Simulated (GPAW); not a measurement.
**Cost against accuracy in the optics of FeS2 (Marcasite)**

How far do the settings move the optical read-outs of FeS2 (Marcasite)? The cell comes from an older database entry, whose edges can differ from later determinations, mostly by under a per cent.

Main program and level: GPAW 26.7.0; DFT, LDA, plane-wave PAW (GPAW data sets), scalar-relativistic, RPA, optical limit.

The database entry behind the starting cell differs from later determinations by our own check (an axis about 0.6 % short against later determinations), so it need not match the best structure at ambient conditions.

### 1. Starting point

The structure is orthorhombic, space group Pnnm (No. 58). The conventional cell has a = 4.440 Å, b = 5.390 Å, c = 3.370 Å, α = 90.00°, β = 90.00°, γ = 90.00°. Fe has 6 S at 2.21 to 2.24 Å nearest. S has 3 Fe at 2.21 to 2.24 Å and 1 S at 2.25 Å nearest. Farther neighbours and most contacts between anions are not listed.

Coordinates:

```cif
data_structure
_symmetry_space_group_name_H-M 'Pnnm'
_symmetry_Int_Tables_number 58
_cell_length_a 4.4400
_cell_length_b 5.3900
_cell_length_c 3.3700
_cell_angle_alpha 90.000
_cell_angle_beta 90.000
_cell_angle_gamma 90.000
_cell_volume 80.65
loop_
_atom_site_label
_atom_site_type_symbol
_atom_site_symmetry_multiplicity
_atom_site_Wyckoff_symbol
_atom_site_fract_x
_atom_site_fract_y
_atom_site_fract_z
_atom_site_occupancy
Fe1 Fe 2 a 0.50000 0.50000 0.50000 1
S1 S 4 g 0.70300 0.12500 0.50000 1
```

### 2. Ground state

The self-consistent density comes first; it also tells whether there is a gap, which decides the occupations and the need for a Drude term.

This step: DFT, LDA, plane-wave PAW (GPAW data sets), scalar-relativistic, ground state (GPAW 26.7.0).

Input file gs.py:

```python
from ase import Atoms
from ase.dft.bandgap import bandgap
from gpaw import GPAW, PW, FermiDirac

atoms = Atoms(['Fe', 'Fe', 'S', 'S', 'S', 'S'],
              cell=[[4.440000000000, 0.000000000000, 0.000000000000],
                    [0.000000000000, 5.390000000000, 0.000000000000],
                    [0.000000000000, 0.000000000000, 3.370000000000]],
              scaled_positions=[[0.500000000000, 0.500000000000, 0.500000000000],
                                [0.000000000000, 0.000000000000, 0.000000000000],
                                [0.703000000000, 0.125000000000, 0.500000000000],
                                [0.797000000000, 0.625000000000, 0.000000000000],
                                [0.297000000000, 0.875000000000, 0.500000000000],
                                [0.203000000000, 0.375000000000, 0.000000000000]],
              pbc=[True, True, True])
atoms.set_initial_magnetic_moments([3.0, 3.0, 0.0, 0.0, 0.0, 0.0])
atoms.calc = GPAW(mode=PW(400), xc='LDA', kpts={'size': (5, 4, 7), 'gamma': True},
                  occupations=FermiDirac(0.05), maxiter=150, txt='gs.txt')
print('energy (eV)', atoms.get_potential_energy())
print('Fermi level (eV)', atoms.calc.get_fermi_level())
print('valence electrons', atoms.calc.get_number_of_electrons())
print('gap (eV)', bandgap(atoms.calc, output=None)[0])
print('direct gap (eV)', bandgap(atoms.calc, direct=True, output=None)[0])
print('moments', atoms.get_magnetic_moments().round(3).tolist())
atoms.calc.write('gs.gpw')
```

On the command line:

```bash
OMP_NUM_THREADS=1 python gs.py
```

Numbers of over 12 decimals in the logs are rounded to 6 here.

Output:

```text
__  _  _
 | _ |_)|_||  |
 |__||  | ||/\| - 26.7.0

Versions:
  Python: 3.12.14
  ASE:    3.29.0
  Numpy:  2.5.5
  Scipy:  1.18.1
  Libxc:  7.0.0

Input parameters:
  mode=PW(ecut=400.0),
  kpts=MonkhorstPack(size=(5, 4, 7), gamma=True),
  maxiter=150,
  occupations=Occupations(name='fermi-dirac', width=0.05, fixmagmom=False),
  xc=XC(name='LDA')

Diagonalizing LCAO Hamiltonian
Converting LCAO to pw mode
[...]
|         31 |        18.294 |     0.000 |        18.293 |     0.000 |

Gap: 0.723 eV
Transition (v -> c):
  (s=0, k=32, n=19, [0.40, 0.00, 0.00]) -> (s=0, k=11, n=20, [0.00, 0.50, 0.43])
Direct/indirect transitions are different
Direct gap: 1.017 eV
Transition at: (s=1, k=33, n=19, [0.40, 0.00, 0.14])

--- standard output ---
energy (eV) -43.392909
Fermi level (eV) 9.822350
valence electrons 40.0
gap (eV) 0.723056
direct gap (eV) 1.016923
moments [0.0, -0.0, 0.0, 0.0, 0.0, 0.0]
[key lines of the parts left out:]
Converged in 17 steps
Free energy:     -43.392936
dipole moment: (-10.941143, -13.282154, -29.870378)  # |e|*Ang
```

Wall time 98 s (1 thread of Arm Neoverse V2, shared host); peak memory 0.23 GiB.

Read-outs, printed or worked out from the files:

| Quantity | Value |
| --- | --- |
| energy | -43.39 eV |
| Fermi energy | 9.822 eV |
| gap on the k-mesh | 0.7231 eV |
| direct gap on the mesh | 1.017 eV |
| electrons | 40 |

There is a gap, 0.72 eV on this mesh (points off the mesh can give less), so no carriers' term is needed.

### 3. Bands for the response

The response needs many more empty bands than the density does.

This step: DFT, LDA, plane-wave PAW (GPAW data sets), scalar-relativistic, bands at fixed density (GPAW 26.7.0).

Input file nscf.py:

```python
from ase.dft.bandgap import bandgap
from gpaw import GPAW, FermiDirac

calc = GPAW('gs.gpw').fixed_density(kpts={'size': (6, 6, 8), 'gamma': True}, nbands=54, convergence={'bands': 48},
                                    occupations=FermiDirac(0.001), txt='nscf.txt')
print('gap (eV)', bandgap(calc, output=None)[0])
print('direct gap (eV)', bandgap(calc, direct=True, output=None)[0])
print('top band over the Fermi level (eV)', min(calc.get_eigenvalues(kpt=k)[47] for k in range(len(calc.get_ibz_k_points()))) - calc.get_fermi_level())
calc.write('full.gpw', mode='all')
```

On the command line:

```bash
OMP_NUM_THREADS=1 python nscf.py
```

Output:

```text
Diagonalizing LCAO Hamiltonian
Converting LCAO to pw mode
convergence criteria:
- Maximum integral of absolute [eigenst]ate change: 4e-08 eV^2 / valence electron
maximum number of iterations: 150

SCF iterations
|iter     |      energy | eigst |  dens |  magmom |
|iter:   1||             | +2.99 |       |  -0.0000|
|iter:   2||             | +2.09 |       |  -0.0000|
|iter:   3||             | +1.37 |       |  -0.0000|
[...]
|iter:  18||             | -6.82 |       |  -0.0000|
|iter:  19||             | -7.16 |       |  -0.0000|
|iter:  20||             | -7.42c|       |  -0.0000|
SCF steps: 20
  __  _  _
 | _ |_)|_||  |
 |__||  | ||/\| - 26.7.0

Versions:
  Python: 3.12.14
  ASE:    3.29.0
  Numpy:  2.5.5
  Scipy:  1.18.1
  Libxc:  7.0.0

Input parameters:
  mode=PW(ecut=400.0),
  convergence={'bands': 48},
  gpts=array([21, 25, 16]),
  kpts=MonkhorstPack(size=(6, 6, 8), gamma=True),
  maxiter=150,
  nbands=54,
  occupations=Occupations(name='fermi-dirac', width=0.001, fixmagmom=False),
  parallel={},
  xc=XC(name='LDA')

--- standard output ---
gap (eV) 0.752935
direct gap (eV) 1.062570
top band over the Fermi level (eV) 12.926960
```

Elapsed: 6.8 min, on 1 thread; peak memory 0.47 GiB.

Read-outs, printed or worked out from the files:

```
gap on the k-mesh      : 0.7529 eV
direct gap on the mesh : 1.063 eV
```

### 4. Dielectric function, RPA

Local fields let the induced charge screen the field inside the cell, which as a rule lowers ε, most along directions where the density is uneven.

This step: DFT, LDA, plane-wave PAW (GPAW data sets), scalar-relativistic, RPA, optical limit (GPAW 26.7.0).

Input file df.py:

```python
from gpaw.response.df import DielectricFunction

df = DielectricFunction('full.gpw', frequencies={'type': 'nonlinear', 'domega0': 0.03, 'omega2': 8},
                        ecut=50,
                        eta=0.1,
                        nbands=48,
                        txt='df.txt')
for direction in ['x', 'y', 'z']:
    df.get_dielectric_function(xc='RPA', direction=direction, filename=f'df_{direction}.csv')
```

On the command line:

```bash
OMP_NUM_THREADS=1 python df.py
```

Output:

```text
Using integrator: PointIntegrator
NonLinearFrequencyDescriptor(from 0.000 to 33.197 eV, 408 points)
Nonperiodic BCs:  [False False False]
Using integrator: PointIntegrator
NonLinearFrequencyDescriptor(from 0.000 to 33.197 eV, 408 points)
Nonperiodic BCs:  [False False False]

Calculating chi0 body with:
    Ground state adapter containing:
    Number of spins: 2
    Number of kpoints: 288
    Number of irreducible kpoints: 100
    Number of completely occupied states: 20
    Number of partially occupied states: 20

    Linear response parametrization:
    q_c: [0.0, 0.0, 0.0]
[...]
Calculating chi0 optical extensions with:
    Ground state adapter containing:
    Number of spins: 2
    Number of kpoints: 288
    Number of irreducible kpoints: 100
    Number of completely occupied states: 20
    Number of partially occupied states: 20

    Linear response parametrization:
    Number of frequency points: 408
    Planewave cutoff: 50.0
    Number of bands: 48
    Number of planewaves: 65
    Broadening (eta): 0.1
Integrating chi0 head and wings.

Symmetries of q_c:
    Direct symmetries (Uq -> q): 4
    Indirect symmetries (TUq -> q): 0
In total 4 allowed symmetries.

100 groups of equivalent kpoints. 65.277778% reduction.

Integral kind: spectral function wings
```

Run time: 39 s. Hardware: 1 thread; peak memory 0.33 GiB.

This step gave:

- electronic dielectric constant ε∞, mean over x, y and z (by symmetry where fewer were run): 20.11

The Im ε has structure finer than the step of the table below, so its rows give means over 0.5 eV, whole bins alone (the curve runs from 0 to 12.9 eV). Peaks (eV: height): E ∥ x 1.25: 14.0, 2.59: 25.8, 12.42: 6.97; E ∥ y 2.74: 27.9, 12.59: 7.68; E ∥ z 2.28: 20.0, 12.42: 8.29.

Sum at mesh points, not converged in k; values under the direct gap are tails of Lorentzian lines. Im ε against photon energy; means over each step:

```
photon energy (eV)  E ∥ x  E ∥ y  E ∥ z
               0.5  0.583  0.398  0.438
               1.0   5.91   2.90   4.03
               1.5   10.9   7.50   8.29
               2.0   16.0   17.7   15.3
               2.5   22.9   25.6   17.9
               3.0   21.0   22.3   17.2
               3.5   16.5   16.1   14.4
               4.0   13.8   13.7   14.0
               4.5   10.7   10.2   8.22
               5.0   8.99   9.54   6.05
               5.5   8.83   7.92   5.82
               6.0   7.62   6.55   5.44
               6.5   6.82   5.27   5.01
               7.0   5.95   4.37   4.40
               7.5   5.23   4.06   4.76
               8.0   4.89   3.87   4.69
               8.5   4.29   4.21   4.16
               9.0   4.58   5.57   4.16
               9.5   4.15   5.44   5.66
              10.0   4.27   5.81   5.85
              10.5   4.42   6.00   6.38
              11.0   4.88   5.41   6.18
              11.5   5.20   4.69   5.61
              12.0   5.69   5.04   6.15
              12.5   6.71   7.09   7.49
```

### 5. Tetrahedron sum

Another way to do the sum over the zone.

df.py, as its differences from that of step 4:

```diff
@@ -6,4 +6,5 @@
                         nbands=48,
+                        integrationmode='tetrahedron integration',
                         txt='df.txt')
-for direction in ['x', 'y', 'z']:
+for direction in ['x']:
     df.get_dielectric_function(xc='RPA', direction=direction, filename=f'df_{direction}.csv')
```

On the command line:

```bash
OMP_NUM_THREADS=1 python df.py
```

Output:

```text
Using integrator: TetrahedronIntegrator
NonLinearFrequencyDescriptor(from 0.000 to 33.197 eV, 408 points)
Nonperiodic BCs:  [False False False]
Using integrator: TetrahedronIntegrator
NonLinearFrequencyDescriptor(from 0.000 to 33.197 eV, 408 points)
Nonperiodic BCs:  [False False False]

Calculating chi0 body with:
    Ground state adapter containing:
    Number of spins: 2
    Number of kpoints: 288
    Number of irreducible kpoints: 100
    Number of completely occupied states: 20
    Number of partially occupied states: 20

    Linear response parametrization:
[...]
100 groups of equivalent kpoints. 65.277778% reduction.

Calculating chi0 optical extensions with:
    Ground state adapter containing:
    Number of spins: 2
    Number of kpoints: 288
    Number of irreducible kpoints: 100
    Number of completely occupied states: 20
    Number of partially occupied states: 20

    Linear response parametrization:
    Number of frequency points: 408
    Planewave cutoff: 50.0
    Number of bands: 48
    Number of planewaves: 65
    Broadening (eta): 0.1
Integrating chi0 head and wings.

Symmetries of q_c:
    Direct symmetries (Uq -> q): 4
    Indirect symmetries (TUq -> q): 0
In total 4 allowed symmetries.

100 groups of equivalent kpoints. 65.277778% reduction.
```

It took 67 s on 1 thread; peak memory 0.33 GiB.

Numbers from this step:

| Quantity | Value |
| --- | --- |
| electronic dielectric constant ε∞ along x | 21.25 |

The tetrahedron sum gives smoother curves; where it departs from the point sum, at least one of the two isn't converged on this mesh.

The Im ε has structure finer than the step of the table below, so its rows give means over 0.5 eV, whole bins alone (the curve runs from 0 to 12.9 eV). Peaks (eV: height): base run 1.25: 14.0, 2.59: 25.8, 12.42: 6.97; tetrahedron sum 2.66: 25.7, 12.42: 7.53.

The runs together. The Im ε by photon energy; means over each step:

```
photon energy (eV)  base run  tetrahedron sum
               0.5     0.583            0.493
               1.0      5.91             4.09
               1.5      10.9             12.4
               2.0      16.0             15.5
               2.5      22.9             22.6
               3.0      21.0             21.3
               3.5      16.5             16.0
               4.0      13.8             13.8
               4.5      10.7             11.2
               5.0      8.99             9.00
               5.5      8.83             9.14
               6.0      7.62             7.55
               6.5      6.82             6.60
               7.0      5.95             6.09
               7.5      5.23             5.20
               8.0      4.89             4.99
               8.5      4.29             4.46
               9.0      4.58             4.55
               9.5      4.15             4.22
              10.0      4.27             4.47
              10.5      4.42             4.55
              11.0      4.88             4.81
              11.5      5.20             4.99
              12.0      5.69             5.46
              12.5      6.71             7.04
```

ε∞ along x goes from 21.6 to 21.3, at about the same cost with the bands' step included (this step alone took 67 s, against 39 s). The two runs hold different numbers of directions, so their times don't compare closely.

### 6. Broadening, 0.5 eV

The broadening is typed; it stands in for lifetimes and for the finite mesh, and it sets peak heights.

df.py, as its differences from that of step 5:

```diff
@@ -4,5 +4,4 @@
                         ecut=50,
-                        eta=0.1,
+                        eta=0.5,
                         nbands=48,
-                        integrationmode='tetrahedron integration',
                         txt='df.txt')
```

On the command line:

```bash
OMP_NUM_THREADS=1 python df.py
```

Output:

```text
Using integrator: PointIntegrator
NonLinearFrequencyDescriptor(from 0.000 to 33.197 eV, 408 points)
Nonperiodic BCs:  [False False False]
Using integrator: PointIntegrator
NonLinearFrequencyDescriptor(from 0.000 to 33.197 eV, 408 points)
Nonperiodic BCs:  [False False False]

Calculating chi0 body with:
    Ground state adapter containing:
    Number of spins: 2
    Number of kpoints: 288
    Number of irreducible kpoints: 100
    Number of completely occupied states: 20
    Number of partially occupied states: 20

    Linear response parametrization:
    q_c: [0.0, 0.0, 0.0]
[...]
Calculating chi0 optical extensions with:
    Ground state adapter containing:
    Number of spins: 2
    Number of kpoints: 288
    Number of irreducible kpoints: 100
    Number of completely occupied states: 20
    Number of partially occupied states: 20

    Linear response parametrization:
    Number of frequency points: 408
    Planewave cutoff: 50.0
    Number of bands: 48
    Number of planewaves: 65
    Broadening (eta): 0.5
Integrating chi0 head and wings.

Symmetries of q_c:
    Direct symmetries (Uq -> q): 4
    Indirect symmetries (TUq -> q): 0
In total 4 allowed symmetries.

100 groups of equivalent kpoints. 65.277778% reduction.

Integral kind: spectral function wings
```

The job ended after 40 s (1 thread; peak memory 0.33 GiB).

Read-outs, printed or worked out from the files:

* electronic dielectric constant ε∞ along x: 20.69

The Im ε has structure finer than the step of the table below, so its rows give means over 0.5 eV, whole bins alone (the curve runs from 0 to 12.9 eV). Peaks (eV: height): base run 1.25: 14.0, 2.59: 25.8, 12.42: 6.97; broadening, 0.5 eV 2.74: 17.3.

The runs together. The Im ε by photon energy; means over each step:

```
photon energy (eV)  base run  broadening, 0.5 eV
               0.5     0.583                2.04
               1.0      5.91                5.68
               1.5      10.9                9.65
               2.0      16.0                13.4
               2.5      22.9                16.6
               3.0      21.0                16.7
               3.5      16.5                14.7
               4.0      13.8                12.5
               4.5      10.7                10.5
               5.0      8.99                9.19
               5.5      8.83                8.37
               6.0      7.62                7.48
               6.5      6.82                6.71
               7.0      5.95                6.01
               7.5      5.23                5.43
               8.0      4.89                5.01
               8.5      4.29                4.66
               9.0      4.58                4.52
               9.5      4.15                4.40
              10.0      4.27                4.40
              10.5      4.42                4.55
              11.0      4.88                4.79
              11.5      5.20                5.05
              12.0      5.69                5.38
              12.5      6.71                5.59
```

ε∞ along x goes from 21.6 to 20.7, at about the same cost with the bands' step included (this step alone took 40 s, against 39 s). The two runs hold different numbers of directions, so their times don't compare closely.

### 7. Cost and result

Times include the step that made the bands; memory is that of the last step alone.

Times are for 1 thread of Arm Neoverse V2, shared host. Results by setting:

```
no.                       run  electronic dielectric constant ε∞ along x     time  memory (GiB)
  1  dielectric function, RPA                                      21.59  7.4 min          0.33
  2           tetrahedron sum                                      21.25  7.9 min          0.33
  3        broadening, 0.5 eV                                      20.69  7.4 min          0.33
```

### 8. Results

| Quantity | Value |
| --- | --- |
| electronic dielectric constant ε∞, mean over x, y and z (by symmetry where fewer were run) (RPA) | 20.1 |

In words: ε∞ moves most in “broadening, 0.5 eV, E ∥ x” (-4 %) and “tetrahedron sum, E ∥ x” (-2 %). On the mesh the gap is 0.75 eV and the least direct gap 1.06 eV, so on this mesh the band edges lie at different points. Across the runs of step 7 the electronic dielectric constant ε∞ along x runs from 20.7 (broadening, 0.5 eV) to 21.6 (dielectric function, RPA). Excitons and phonon-assisted transitions are missing; LDA gaps are as a rule too small, which pulls the onset down and ε∞ up. The magnetic state comes from one start and need not be the lowest. The curves end at 13 eV, about where the summed bands run out. In this version of GPAW the matrix elements of the optical limit are incomplete, which can lower ε − 1 by up to a tenth where first-row anions or d states rule, and shift it by more in d metals. In the base run the sum runs over mesh points 0.24 Å⁻¹ apart with no interpolation, so peaks are partly noise of the mesh; over so small a direct gap single mesh points weigh heavily, so ε∞, n and their changes from run to run can be far off.

[Machine, clock and banner lines and Python warnings are left out of the logs.]

[Logs are printed without paths, hosts, clocks, repeated set-up lines and the standing remarks that a program may print on its own settings, such as how far it seeks lower states.]

[Hosts, paths, dates, database ids (printed as entryN), source tags and the programs' standing remarks are cut or masked in the printed files.]
